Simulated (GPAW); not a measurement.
**CsBr (Fm-3m): G0W0 with GPAW, start to end**

Wanted: ground state, empty states, screening and self-energy for CsBr (Fm-3m).

Program: GPAW 26.7.0. Level of theory: LDA and many-body steps on it, plane waves. Results are calculated unless marked as measured.

Report form: the programs' logs are mostly left out.

## Step 1: The structure

It takes space group Fm-3m (No. 225, cubic). The conventional cell has a = 7.322 Å, b = 7.322 Å, c = 7.322 Å, α = 90.00°, β = 90.00°, γ = 90.00°. Nearest to Cs lie 6 Br at 3.66 Å. Nearest to Br lie 6 Cs at 3.66 Å. Farther neighbours and most contacts between anions are not listed.

The cell and positions are those that the Materials Project relaxed with its own functionals (PBE, PBE+U or r2SCAN), kept fixed. This is not the form that CsBr usually takes at ambient conditions. Spin-orbit coupling is left out unless a step names it.

## Step 2: Ground state

This step: GPAW 26.7.0; DFT, LDA, plane waves, PAW.

The ground-state density comes first.

run.py

```python
import json
import numpy as np
from gpaw.mpi import world
from ase import Atoms
from gpaw import GPAW, PW, FermiDirac

atoms = Atoms(['Cs', 'Br'],
    cell=[[0.0000000000, 3.6610350593, 3.6610350593],
      [3.6610350593, 0.0000000000, 3.6610350593],
      [3.6610350593, 3.6610350593, 0.0000000000]],
    scaled_positions=[[0.0000000000, 0.0000000000, 0.0000000000],
      [0.5000000000, 0.5000000000, 0.5000000000]],
    pbc=(True, True, True))
calc = GPAW(mode=PW(450),
    xc='LDA',
    kpts={'size': (6, 6, 6), 'gamma': True},
    occupations=FermiDirac(0.001),
    nbands=-7,
    convergence={'density': 1e-6, 'bands': -3},
    maxiter=100,
    txt='gs.txt')
atoms.calc = calc
res = {'energy': atoms.get_potential_energy()}
kpts = calc.get_ibz_k_points()
res['kpts'] = kpts
res['eigenvalues'] = [calc.get_eigenvalues(kpt=k) for k in range(len(kpts))]
res['n_electrons'] = calc.get_number_of_electrons()
calc.write('gs.gpw')

if world.rank == 0:
    with open('result.json', 'w') as f:
        json.dump(res, f, default=lambda x: x.tolist())
```

Command:

```bash
$ mpirun -n 4 gpaw python run.py
```

Run time: 5.6 s. Hardware: 4 MPI ranks of Intel Xeon Platinum 8559C (Emerald Rapids), shared host; peak memory 0.67 GiB; 21 s of CPU time.

Numbers from this step:

```yaml
total_energy: -6.646 eV
gap: 3.940 eV
k_of_the_valence_top: 0, 0, 0
k_of_the_conduction_bottom: 0, 0, 0
least_direct_gap: 3.940 eV
```

The gap is direct, at Γ.

## Step 3: Empty states on the mesh, 4×4×4 mesh, 126 bands

The sums over transitions need many empty states on a uniform mesh; this step solves for them.

run.py

```python
import json
import numpy as np
from gpaw.mpi import world
from gpaw import GPAW

calc = GPAW('gs.gpw').fixed_density(kpts={'size': (4, 4, 4), 'gamma': True},
    nbands=147,
    convergence={'bands': 126},
    txt='nscf.txt')
calc.write('full.gpw', mode='all')
res = {}
kpts = calc.get_ibz_k_points()
res['kpts'] = kpts
res['eigenvalues'] = [calc.get_eigenvalues(kpt=k) for k in range(len(kpts))]
res['n_electrons'] = calc.get_number_of_electrons()

if world.rank == 0:
    with open('result.json', 'w') as f:
        json.dump(res, f, default=lambda x: x.tolist())
```

Command:

```bash
$ mpirun -n 4 gpaw python run.py
```

Run time: 17 s. Hardware: 4 MPI ranks; peak memory 0.8 GiB.

This step gave:

```
gap                                                           : 3.940 eV
k of the valence top                                          : 0, 0, 0
k of the conduction bottom                                    : 0, 0, 0
least direct gap                                              : 3.940 eV
k points computed                                             : 8
lowest point of the top converged band, above the valence top : 61.5337 eV
```

On this mesh the gap is 3.940 eV.

## Step 4: Screening and self-energy, 4×4×4 mesh, 116 bands, screening to 65 eV

Now the one-shot GW correction: screening in the RPA, then the self-energy of the levels asked for.

This step: G0W0 on LDA, plane waves, PAW.

run.py

```python
import json
import numpy as np
from gpaw.mpi import world
from gpaw.response.g0w0 import G0W0

gw = G0W0('full.gpw',
    filename='gw',
    kpts=[0],
    bands=(6, 10),
    ecut=65,
    nbands=116,
    integrate_gamma='WS',
    ppa=True)
gw.calculate()
res = {mode: {k: v for k, v in r.items() if k != 'sigma_eskwn'}
       for mode, r in gw.all_results.items()}

if world.rank == 0:
    with open('result.json', 'w') as f:
        json.dump(res, f, default=lambda x: x.tolist())
```

Command:

```bash
$ mpirun -n 4 gpaw python run.py
```

Wall time 28 s (4 MPI ranks); peak memory 1.2 GiB.

This step gave:

- G0W0 gap on the points computed: 6.320 eV
- least direct G0W0 gap on the computed points: 6.320 eV
- Z at the valence top: 0.8096
- Z at the conduction bottom: 0.8711
- starting gap on the mesh: 3.940 eV
- k of the valence top: 0, 0, 0
- k of the conduction bottom: 0, 0, 0

The gap on the mesh goes from 3.94 eV to 6.32 eV, a correction of +2.38 eV.

Limits: finite bands, cutoff and mesh; no spin-orbit coupling. v1 is the top filled band, c1 the lowest empty one. Levels before and after the correction, in eV, zero at the valence-band top of each column:

|  | conduction bottom | valence top |
| --- | --- | --- |
| Kohn-Sham | 3.94 | 0.00 |
| G0W0 | 6.32 | 0.00 |

|  | level | energy (eV) |
| --- | --- | --- |
| Kohn-Sham | Γ v2-v1 | 0.000 |
| Kohn-Sham | Γ c1 | 3.940 |
| Kohn-Sham | Γ c2 | 6.266 |
| G0W0 | Γ v2-v1 | 0.000 |
| G0W0 | Γ c1 | 6.320 |
| G0W0 | Γ c2 | 8.898 |

## Step 5: Where the time went

Times are wall times on 4 MPI ranks of Intel Xeon Platinum 8559C (Emerald Rapids), shared host, good to a factor of about two.

| step | time | share | memory (GiB) |
| --- | --- | --- | --- |
| ground state | 5.6 s | 11 % | 0.67 |
| empty states on the mesh | 17 s | 33 % | 0.8 |
| screening and self-energy | 28 s | 56 % | 1.2 |

## Step 6: Results

```json
{"LDA gap": "3.94 eV, direct", "G0W0 gap on the mesh": "6.32 eV", "GW settings": "4×4×4 mesh, 116 bands, screening to 65 eV, Godby-Needs plasmon pole", "known limits": "not at the basis limit; no spin-orbit coupling"}
```

**Reading.** G0W0 moves the gap on the mesh from 3.94 eV to 6.32 eV (+2.38 eV), with Z of 0.81 and 0.87 at the edges. Only 1 of the mesh's irreducible points was corrected, so a valley elsewhere could overtake. The dearest step here is «screening and self-energy». Bands and cutoff are finite, so the gap is not at the basis limit. The miss can reach some tenths of an eV and take either sign; the mesh is an error of its own. These stock PAW sets were not made for GW; the filled d or f shell of Br lies in the frozen core, which bears on start and correction. In the G0W0 run levels were corrected at 1 k point alone, so a gap called «on the mesh» is the least over those, and an edge elsewhere would be missed. The many-body steps are scalar-relativistic: spin-orbit coupling is not in them.

[Paths, hosts, dates, memory and timing lines, banners, echoed tables and standing remarks are left out of the program output.]

[Logs are printed without paths, hosts, clocks, repeated set-up lines and the standing remarks that a program may print on its own settings, such as how far it seeks lower states.]

[Runs of the session that timed out or met a known fault of the program may be left out.]

[Hosts, paths, dates, database ids (printed as entryN), source tags and the programs' standing remarks are cut or masked in the printed files.]
